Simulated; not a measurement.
# Where P_Si puts its levels in the gap of SiC (P6_3mc)

Aim: at which Fermi levels does P_Si in SiC (P6_3mc) change its charge? The model is a cell of 108 host atoms with 1 Si taken out and 1 P put in.

Calculated with an electronic-structure code; place-levels on r2SCAN runs: charge-transition levels and formation energies with image-charge correction and potential alignment at the atomic sites; PAW set soft_1.

**What experiment says.**

“Charge spill-out and work function of few-layer graphene on SiC(0001)” (2018, arxiv:1806.04908) quotes from earlier work for SiC, 6H (bulk crystal, literature): band gap (indirect gap, experimental literature value) 3.03 eV [Literature value cited in passing in the theory part; temperature and measurement method …].

## (1) Set-up

The cell holds 108 atoms: 53 Si, 54 C and 1 P. Its edges and angles: a = 9.236 Å, b = 9.236 Å, c = 15.108 Å, α = 90.0°, β = 90.0°, γ = 120.0°. It derives from SiC (space group P6_3mc). Nearest the centre at fractional (0.667, 0.667, 0.500): P101 at 0.00 Å, C71 at 1.89 Å, C107 at 1.89 Å, C59 at 1.89 Å, C104 at 1.89 Å, Si77 at 3.08 Å, Si53 at 3.08 Å, Si5 at 3.08 Å.

Screening for the image-charge correction: ε∞ = (7.09, 7.09, 7.35), ε0 = (10.43, 10.43, 10.95), computed on the host (DFPT, PBEsol, on the r2SCAN cell), and a cell off the functional's own equilibrium shifts the ionic part.

The cell's shortest repeat is 9.2 Å.

## (2) The runs of each charge state

Levels follow from differences of total energies between charge states, each relaxed by itself.

Random displacements of about 0.05 Å break the site symmetry at the start, so that the relaxation can reach a distorted minimum if there is one. Forces are taken at one point at (¼, ¼, ¼). The cell holds 1 electron more than the neutral one, with a uniform background that keeps it neutral on the whole.

The sampling was tested on the host first: at the k-points planned (1x1x1 shifted 0.25 0.25 0.25) its energy lies -0.041 eV an atom from the dense-mesh value, a large miss, so this sampling is coarse for the host.

One of the inputs; charge, spin and start change from state to state.

qm1.relax/input.yaml reads:

```yaml
crystal:
  lattice:
    - [3.07866498, 0.0, 0.0]
    - [-1.53933249, 2.66620208, 0.0]
    - [0.0, 0.0, 15.1078644]
  atoms:
    - { symbol: Si, position: [0.33333333, 0.66666667, 0.8329854] }
    - { symbol: Si, position: [0.66666667, 0.33333333, 0.3329854] }
    - { symbol: Si, position: [0.66666667, 0.33333333, 0.66650102] }
    - { symbol: Si, position: [0.33333333, 0.66666667, 0.16650102] }
    - { symbol: Si, position: [0.0, 0.0, 0.49972248] }
    - { symbol: Si, position: [0.0, 0.0, 0.99972248] }
    - { symbol: C, position: [0.0, 0.0, 0.87436694] }
    - { symbol: C, position: [0.0, 0.0, 0.37436694] }
    - { symbol: C, position: [0.33333333, 0.66666667, 0.70799668] }
    - { symbol: C, position: [0.66666667, 0.33333333, 0.20799668] }
    - { symbol: C, position: [0.66666667, 0.33333333, 0.54152848] }
    - { symbol: C, position: [0.33333333, 0.66666667, 0.04152848] }
  supercell: [3, 3, 1]
  defects: [{ substitution: { at: 100, symbol: P } }]
total_charge: -1
basis:
  ecutwfc: 500
  xc_grid: 2
hamiltonian:
  xc: r2scan
  pseudopotentials: { kind: paw, paw: { folder: soft_1 } }
kpoints:
  mp_grid: { grid: [1, 1, 1], shift: [0.25, 0.25, 0.25] }
scf:
  occupations: { method: fixed }
  max_iter: 60
output:
  forces: true
  charged_corrections:
    epsilon: [7.09, 7.09, 7.35]
    static_epsilon: [10.43, 10.43, 10.95]
relax:
  f_tol: 0.02
  max_steps: 80
  random_displacement: { amplitude: 0.05, seed: 7287 }
checkpoint:
  write: "../qm1.relax.run"
  compress: false
  write_wavefunctions: true
  write_every: 100000
```

The run is started by

```console
dft run input.yaml --threads 4 --pin off --max-ram 15073MiB --backend cpu --events-out ev --progress --plain --runs-dir out
```

Defect states can disperse in a cell of this size, so the energy is taken again at a 2×2×2 shifted mesh, on the relaxed structure.

The run of this state that the levels use, under r2SCAN:

qm1.point/input.yaml reads:

```yaml
crystal:
  checkpoint: "../qm1.relax.run"
  host: checkpoint
total_charge: -1
basis:
  ecutwfc: 500
  xc_grid: 2
hamiltonian:
  xc: r2scan
  pseudopotentials: { kind: paw, paw: { folder: soft_1 } }
kpoints:
  mp_grid: { grid: [2, 2, 2], shift: [0.5, 0.5, 0.5] }
scf:
  occupations: { method: fermi_dirac, width: 0.01 }
  max_iter: 60
output:
  forces: true
  eigenvalues: true
  charged_corrections:
    epsilon: [7.09, 7.09, 7.35]
    static_epsilon: [10.43, 10.43, 10.95]
    defect_position: [0.666667, 0.666667, 0.499722]
  eigenstates: { localisation: true }
  populations: true
  band_densities: [{ bands: [v1, v1] }, { bands: [c1, c1] }]
  write_density: true
  write_potential: true
  volumetric_format: npy
  elf: true
checkpoint:
  read: "../qm1.relax.run"
  write: "../qm1.point.run"
  compress: false
  write_wavefunctions: false
  write_every: 100000
```

Relaxations under r2SCAN at one point at (¼, ¼, ¼); times on 4 threads of Arm Neoverse V2, shared host:

```tsv
charge	moment (μB)	occupations	outcome	steps	largest displacement against the far atoms (Å)	time
−1	0	fixed	converged	10	0.09	4.3 min
0	1	fixed	converged	9	0.07	8.9 min
+1	0	fixed	converged	6	0.06	2.6 min
−1	2	fixed	converged	5	0.08	6 min
```

Single points under r2SCAN at a 2×2×2 shifted mesh; times on 4 threads of Arm Neoverse V2, shared host:

```tsv
charge	moment (μB)	occupations	outcome	time
−1	0	fermi-dirac	converged	3.2 min
0	1	fermi-dirac	converged	8.1 min
+1	0	fermi-dirac	converged	2.9 min
−1	2	fermi-dirac	converged	7.2 min
```

Distances (Å) from P101 to the nearest atoms after relaxation with r2SCAN:

```tsv
charge	moment (μB)	1.	2.	3.	4.	5.	6.
−1	0	C 1.82	C 1.83	C 1.83	C 1.84	Si 3.08	Si 3.08
−1	2	C 1.82	C 1.83	C 1.83	C 1.84	Si 3.08	Si 3.08
0	1	C 1.82	C 1.83	C 1.83	C 1.84	Si 3.08	Si 3.08
+1	0	C 1.83	C 1.83	C 1.83	C 1.83	Si 3.09	Si 3.09
```

## (3) place-levels, r2SCAN

A charged cell interacts with its images and the background, and its potential has another zero than the host's. place-levels removes the first by a point-charge model, screened by the static dielectric constant since the ions have relaxed around the charge, and the second by comparing potentials at atoms far from the defect.

The host is a run of the defect-free crystal in the same cutoffs, grids and k-points, so that basis and sampling errors cancel in part in the differences. The host is run in a cell of 12 atoms on a matching mesh. Its band edges are searched through the zone by a band path, so the gap is smaller than, or equal to, that on the mesh. Chemical potentials are energies per atom of Si (diamond) and P (black phosphorus), run with the same functional and cutoff.

levels.point.yaml reads:

```yaml
host:
  run: host.point.run
states: [qm1.point.run, q0_M1.point.run, qp1.point.run, qm1_M2.point.run]
geometry_from:
  qm1.point.run: qm1.relax.run
  q0_M1.point.run: q0_M1.relax.run
  qp1.point.run: qp1.relax.run
  qm1_M2.point.run: qm1_M2.relax.run
  host.point.run: host.relax.run
chemical_potentials:
  Si:
    energy: -639.06578
    dataset: <sha256 of the dataset>
  P:
    energy: -759.166194
    dataset: "<sha256 of the dataset>"
epsilon: [7.09, 7.09, 7.35]
static_epsilon: [10.43, 10.43, 10.95]
vertical:
  - { from: qm1.point.run, to: qm1.point_neutral.run }
  - { from: qp1.point.run, to: qp1.point_neutral.run }
  - { from: qm1_M2.point.run, to: qm1_M2.point_neutral.run }
```

The run is started by

```console
dft place-levels levels.point.yaml -- --threads 4 --pin off --max-ram 15073MiB
```

Numbers of over 12 decimals in the logs are rounded to 6 here.

Log:

```text
[... repeated set-up lines and file paths are left out, and long positions are rounded to six places ...]
(+1/0) 2.413 eV above the valence edge (+2.478 eV without the band-filling correction), in the conduction band
(0/-1) 2.419 eV above the valence edge (+2.752 eV without the band-filling correction), in the conduction band
formation energy of charge +1: -0.182 eV with the Fermi level at the valence edge
formation energy of charge 0: +2.231 eV with the Fermi level at the valence edge
formation energy of charge -1: +4.650 eV with the Fermi level at the valence edge
vertical -1 to 0: no energy, since no alignment is typed
  the change from vertical[0].from (qm1.point.run) to vertical[0].to (qm1.point_neutral.run): by its potential at epsilon [7.09, 7.09, 7.35] it stands at 0.559 0.755 0.524, with an rms radius of about 7.0 Å (3.5 3.6 4.8 Å across the planes of the cell's [...]
vertical +1 to 0: no energy, since no alignment is typed
  the change from vertical[1].from (qp1.point.run) to vertical[1].to (qp1.point_neutral.run): by its potential at epsilon [7.09, 7.09, 7.35] it stands at 0.575 0.759 0.558, with an rms radius of about 6.4 Å (3.5 3.5 4.1 Å across the planes of the cell's [...]
vertical -1 to 0: no energy, since no alignment is typed
  the change from vertical[2].from (qm1_M2.point.run) to vertical[2].to (qm1_M2.point_neutral.run): by its potential at epsilon [7.09, 7.09, 7.35] it stands at 0.604 0.727 0.443, with an rms radius of about 7.3 Å (3.4 3.4 5.5 Å across the planes of the cell's [...]
  edges by r2scan, gap 2.368 eV; the host is sampled to repeats of 18.47 Å
  the defect's cells are sampled to repeats of 18.47 Å, like sampling
  charge +1: -48261.6498 eV with its correction of +0.175 eV, at epsilon [10.43, 10.43, 10.95], aligned at sites: +0.0085 eV, mean over 73 atomic sites at or beyond 4.62 Å from the host's site at [0.6663, 0.6671, 0.4997] by the defect at [0.6667, 0.6667, [...]
  charge 0: +0.000 eV for its dipole among its images, +0.000 omitted
  states[1] (q0_M1.point.run): levels filled in part (TS 0.005 eV): its energy is of no whole electron's
  charge -1: -48237.5518 eV with its correction of +0.046 eV, at epsilon [10.43, 10.43, 10.95], aligned at sites: +0.1208 eV, mean over 73 atomic sites at or beyond 4.62 Å from the host's site at [0.6663, 0.6671, 0.4997] by the defect at [0.6667, 0.6667, [...]
  states[0] (qm1.point.run): levels filled in part (TS 0.009 eV): its energy is of no whole electron's
  charge -1: states[3] (qm1_M2.point.run) stands 0.019 eV higher, with a moment of 2.00 μB against 0.00
  of states[2] (qp1.point.run): how wide its charge is, is not read beside other atoms or cores, and a band state would take no correction. [...]
  of states[1] (q0_M1.point.run): a band-filling correction moves a carrier to the host's band edge, which changes its energy by -0.064 eV; [...]
  of states[0] (qm1.point.run): it parts from the run at its places by a charge that spreads by about 3.6 Å along one vector (1.4 Å or more is wide), by its potential at epsilon [7.09, 7.09, 7.35], taken for that of held ions (one typed too small widens it), [...]
  of states[3] (qm1_M2.point.run): it parts from the run at its places by a charge that spreads by about 3.4 Å along one vector (1.4 Å or more is wide), by its potential at epsilon [7.09, 7.09, 7.35], taken for that of held ions (one typed too small widens [...]
  vertical[0].from (qm1.point.run): levels filled in part (TS 0.009 eV): its energy is of no whole electron's
  of vertical[0].from (qm1.point.run): its displacements don't fall off away from the defect: farther atoms stand 0.016 Å off the host's places. [...]
  vertical[0].to (qm1.point_neutral.run): levels filled in part (TS 0.004 eV): its energy is of no whole electron's
  of vertical[0].to (qm1.point_neutral.run): its displacements don't fall off away from the defect: farther atoms stand 0.016 Å off the host's places. [...]
  of vertical[1].from (qp1.point.run): it parts from the run at its places by a charge that spreads by about 3.5 Å along one vector (1.4 Å or more is wide), by its potential at epsilon [7.09, 7.09, 7.35], taken for that of held ions (one typed too small [...]
  vertical[1].to (qp1.point_neutral.run): levels filled in part (TS 0.005 eV): its energy is of no whole electron's
  of vertical[1].to (qp1.point_neutral.run): its moments are held at its close (magnetization.spin_locking), by a field of 0.076 eV a Bohr magneton, and its energy and levels are of the state that this holds: a run that lets them go can end lower; [...]
  of vertical[2].from (qm1_M2.point.run): its sublattices stand up to 0.0205 Å off the host's, which by the two runs' forces adds about +0.03 eV to its energy against the host's, and moves the band edges: relax the crystal first, and build the cells on it; [...]
  vertical[2].to (qm1_M2.point_neutral.run): levels filled in part (TS 0.005 eV): its energy is of no whole electron's
  of vertical[2].to (qm1_M2.point_neutral.run): its moments are held at its close (magnetization.spin_locking), by a field of 0.062 eV a Bohr magneton, and its energy and levels are of the state that this holds: a run that lets them go can end lower; [...]
```

It took 0.51 s on 4 threads of Arm Neoverse V2, shared host.

Levels between the charges placed, in eV above the valence top:

```tsv
	gap (eV)	(+1/0)	(0/−1)
r2SCAN	2.37	2.41	2.42
```

Corrections by state:

```tsv
charge	moment (μB)	image terms and alignment (eV)	band filling (eV)	ε used	over the lowest of its charge, as the program ranks them, band filling apart (eV)
+1	0.0	0.175	-	principal values (10.43, 10.43, 10.95)	0.000
0	1.0	0.000	-0.064	-	0.000
−1	0.0	0.046	-0.397	principal values (10.43, 10.43, 10.95)	0.000
−1	2.0	0.037	-	principal values (10.43, 10.43, 10.95)	0.019
```

The charged structures listed were also run neutral, and place-levels reads from each pair, by the potential or the spins, how wide the charge is by which they differ; that can be the carrier of either run.

```tsv
charge	rms radius (Å)	spread where it is widest against the cell (Å)	wide from (Å)	reading
+1	6.4	3.46	1.39	wide
−1	7.0	3.56	1.39	wide
```

The neutral runs of these pairs need not share the spin of the lowest neutral state, and very wide values only mean spread over the cell.

From the program's caveats on the states, each cut to its opening words:

- charge +1: how wide its charge is, is not read beside other atoms or cores, and a band state would take no correction
- charge 0 (1 μB): a band-filling correction moves a carrier to the host's band edge, which changes its energy by -0.064 eV
- charge 0 (1 μB): its alignment with the host at atomic sites is doubtful: the mean over the far sites moves by -0.0772 eV from their farther parts to their nearer, more than [...]
- charge 0 (1 μB): its sublattices stand up to 0.0116 Å off the host's, which by the two runs' forces adds about +0.01 eV to its energy against the host's, and moves the band [...]
- charge 0 (1 μB): its moments are held at its close (magnetization.spin_locking), by a field of 0.056 eV a Bohr magneton, and its energy and levels are of the state that this [...]
- charge 0 (1 μB), −1 (2 μB): flagged: stability check not made
- charge −1: it parts from the run at its places by a charge that spreads by about 3.6 Å along one vector (1.4 Å or more is wide), by its potential at epsilon [7.09, 7.09, [...]
- charge −1: a band-filling correction moves a carrier to the host's band edge, which changes its energy by -0.397 eV
- charge −1: its alignment with the host at atomic sites is doubtful: the mean over the far sites moves by -0.1400 eV from their farther parts to their nearer, more than [...]
- charge −1: the host's ions (past the first shell or, of a walk that freed a part, those that it held) aren't shown at rest: they stand up to 0.054 Å off their sites, 0.38 [...]
- charge −1: its sublattices stand up to 0.0427 Å off the host's, which by the two runs' forces adds about +0.07 eV to its energy against the host's, and moves the band [...]
- charge −1: its displacements don't fall off away from the defect: farther atoms stand 0.016 Å off the host's places
- charge −1 (2 μB): it parts from the run at its places by a charge that spreads by about 3.4 Å along one vector (1.4 Å or more is wide), by its potential at epsilon [7.09, 7.09, [...]
- charge −1 (2 μB): its alignment with the host at atomic sites is doubtful: the mean over the far sites moves by -0.1580 eV from their farther parts to their nearer, more than [...]

Formation energies (eV), elemental references (Δμ(Si) = 0.00 eV, Δμ(P) = 0.00 eV):

```tsv
charge	Fermi level at the valence top	at the conduction bottom
+1	-0.18	2.19
0	2.23	2.23
−1	4.65	2.28
```

## (4) Effect of the sampling

The relaxations' own energies give the levels at their sampling, for comparison.

levels.relax_mesh.yaml reads:

```yaml
host:
  run: host.relax.run
states: [qm1.relax.run, q0_M1.relax.run, qp1.relax.run, qm1_M2.relax.run]
chemical_potentials:
  Si:
    energy: -639.06578
    dataset: <sha256 of the dataset>
  P:
    energy: -759.166194
    dataset: "<sha256 of the dataset>"
```

The run is started by

```console
dft place-levels levels.relax_mesh.yaml -- --threads 4 --pin off --max-ram 15073MiB
```

Log:

```text
[...]
formation energy of charge +1: -0.198 eV with the Fermi level at the valence edge
formation energy of charge 0: +2.224 eV with the Fermi level at the valence edge
formation energy of charge -1: +4.659 eV with the Fermi level at the valence edge
  edges by r2scan, gap 2.378 eV; the host is sampled to repeats of 16.00 Å
[... the lines on each state left out ...]
```

Run time: 0.15 s. Hardware: 4 threads.

Levels between neighbouring charges, in eV above the valence top:

```tsv
	gap (eV)	(+1/0)	(0/−1)
one point at (¼, ¼, ¼)	2.38	2.42	2.43
a 2×2×2 shifted mesh	2.37	2.41	2.42
```

Going from one point at (¼, ¼, ¼) to a 2×2×2 shifted mesh moves formation energies against the elements by up to 0.02 eV; band-filling terms, which differ between samplings, are in these energies.

## (5) What came out

```json
{
 "gap of the host": "2.37 eV (r2SCAN)",
 "level (plus 1/0)": "2.41 eV above the valence top, past the conduction bottom (2.48 eV above the valence top without the band-filling term)",
 "level (0/minus 1)": "2.42 eV above the valence top, past the conduction bottom (2.75 eV above the valence top without the band-filling term)",
 "lowest of the charges placed, just above the valence top (0.02 eV)": "+1",
 "lowest of the charges placed, just below the conduction bottom (0.02 eV)": "+1",
 "lowest formation energy at mid-gap of the charges run, elemental references": "1.00 eV"
}
```

What this shows: Of the charges placed (−1, 0 and +1), +1 is the lowest from 0.02 eV above the valence top to 0.02 eV below the conduction bottom, a gap of 2.37 eV. Charges above +1 were not placed, so these runs say nothing of levels that involve them. States placed: +1 at 0 μB; 0 at 1 μB; −1 at 0 μB and 2 μB. Other spin states or structures, where not listed, weren't placed. The program finds carriers beyond a band edge of the host and adds a band-filling term at charge −1 (-0.40 eV) and 0 (-0.06 eV); steps to such a charge show no bound level, and a defect level inside a band would be read the same way. P is taken at its element; compounds, which aren't counted here, bound the chemical potentials and would shift these formation energies. Going from one point at (¼, ¼, ¼) to a 2×2×2 shifted mesh moves formation energies against the elements by up to 0.02 eV; band-filling terms, which differ between samplings, are in these energies. The program doubts the alignment of potentials for at least one state, a sign that the cell is small. Keep in mind: r2SCAN makes the gap too small and tends to spread out bound carriers; force components of up to 0.25 eV/Å remain in a run at the final settings.

Calculation against experiment:

| quantity | measured | r2SCAN |
| --- | --- | --- |
| band gap (least gap of the host) (eV) | 3.03 | 2.37 (-0.66 eV) |

Measured values from arxiv:1806.04908 (2018).

**Verdict.** The band gap is off by -0.66 eV: a clear miss. Local and semilocal functionals usually give gaps below the measured ones. Zero-point and thermal motion shift the measured gap.

[Logs are printed without paths, hosts, clocks, repeated set-up lines and the standing remarks that a program may print on its own settings, such as how far it seeks lower states.]

[Hosts, paths, dates, database ids (printed as entryN), source tags and the programs' standing remarks are cut or masked in the printed files.]

[Where a table of states has a column of steps, it counts the stored structures, which are thinned; the runs took as many ionic steps or more.]

[A defect's name tells the site on which it was built; relaxed atoms can leave that site.]

[For some hosts the program warned that the k-mesh of the response run may be too coarse for force constants and the static dielectric constant; such warnings are not shown here.]
